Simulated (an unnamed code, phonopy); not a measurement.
Computed results, one entry a study.

```cif
data_caf2
_symmetry_space_group_name_H-M 'Fm-3m'
_symmetry_Int_Tables_number 225
_cell_length_a 5.3260
_cell_length_b 5.3260
_cell_length_c 5.3260
_cell_angle_alpha 90.000
_cell_angle_beta 90.000
_cell_angle_gamma 90.000
_cell_volume 151.08
loop_
_atom_site_label
_atom_site_type_symbol
_atom_site_symmetry_multiplicity
_atom_site_Wyckoff_symbol
_atom_site_fract_x
_atom_site_fract_y
_atom_site_fract_z
_atom_site_occupancy
Ca1 Ca 4 a 0.00000 0.00000 0.00000 1
F1 F 8 c 0.25000 0.75000 0.75000 1
_calc_subject 'Grüneisen parameters and expansion of CaF2 (Fluorite, Fm-3m)'
_calc_method 'DFT LDA, scalar-relativistic, plane waves, PAW'
_calc_program 'unnamed code and phonopy 4.10.0'
_calc_settings_of_one_run 'cutoff 420 eV, 8×8×8 k-mesh, fixed occupations, 4×4×4 q-mesh'
_calc_cost '14 runs, 4.2 min in all on 8 threads of Arm Neoverse V1, shared host (the runs of this entry)'
_calc_notes 'The program’s warnings: phonon interpolation lacks quadrupole term.'
_calc_volume_expansion_coefficient_at_300_k '57.16 1e-6/K'
_calc_isothermal_bulk_modulus_at_300_k '88.97 GPa'
_calc_c_p_at_300_k '22.45 J/mol-atom/K'
_calc_grueneisen_parameter_at_300_k '1.808'
_calc_mean_mode_grueneisen_parameter_at_300_k '1.73'
```

[Logs are printed without paths, hosts, clocks, repeated set-up lines and the standing remarks that a program may print on its own settings, such as how far it seeks lower states.]

[Hosts, paths, dates, database ids (printed as entryN), source tags and the programs' standing remarks are cut or masked in the printed files.]

[A step with changed settings may run another functional than the one named; its input shows which.]
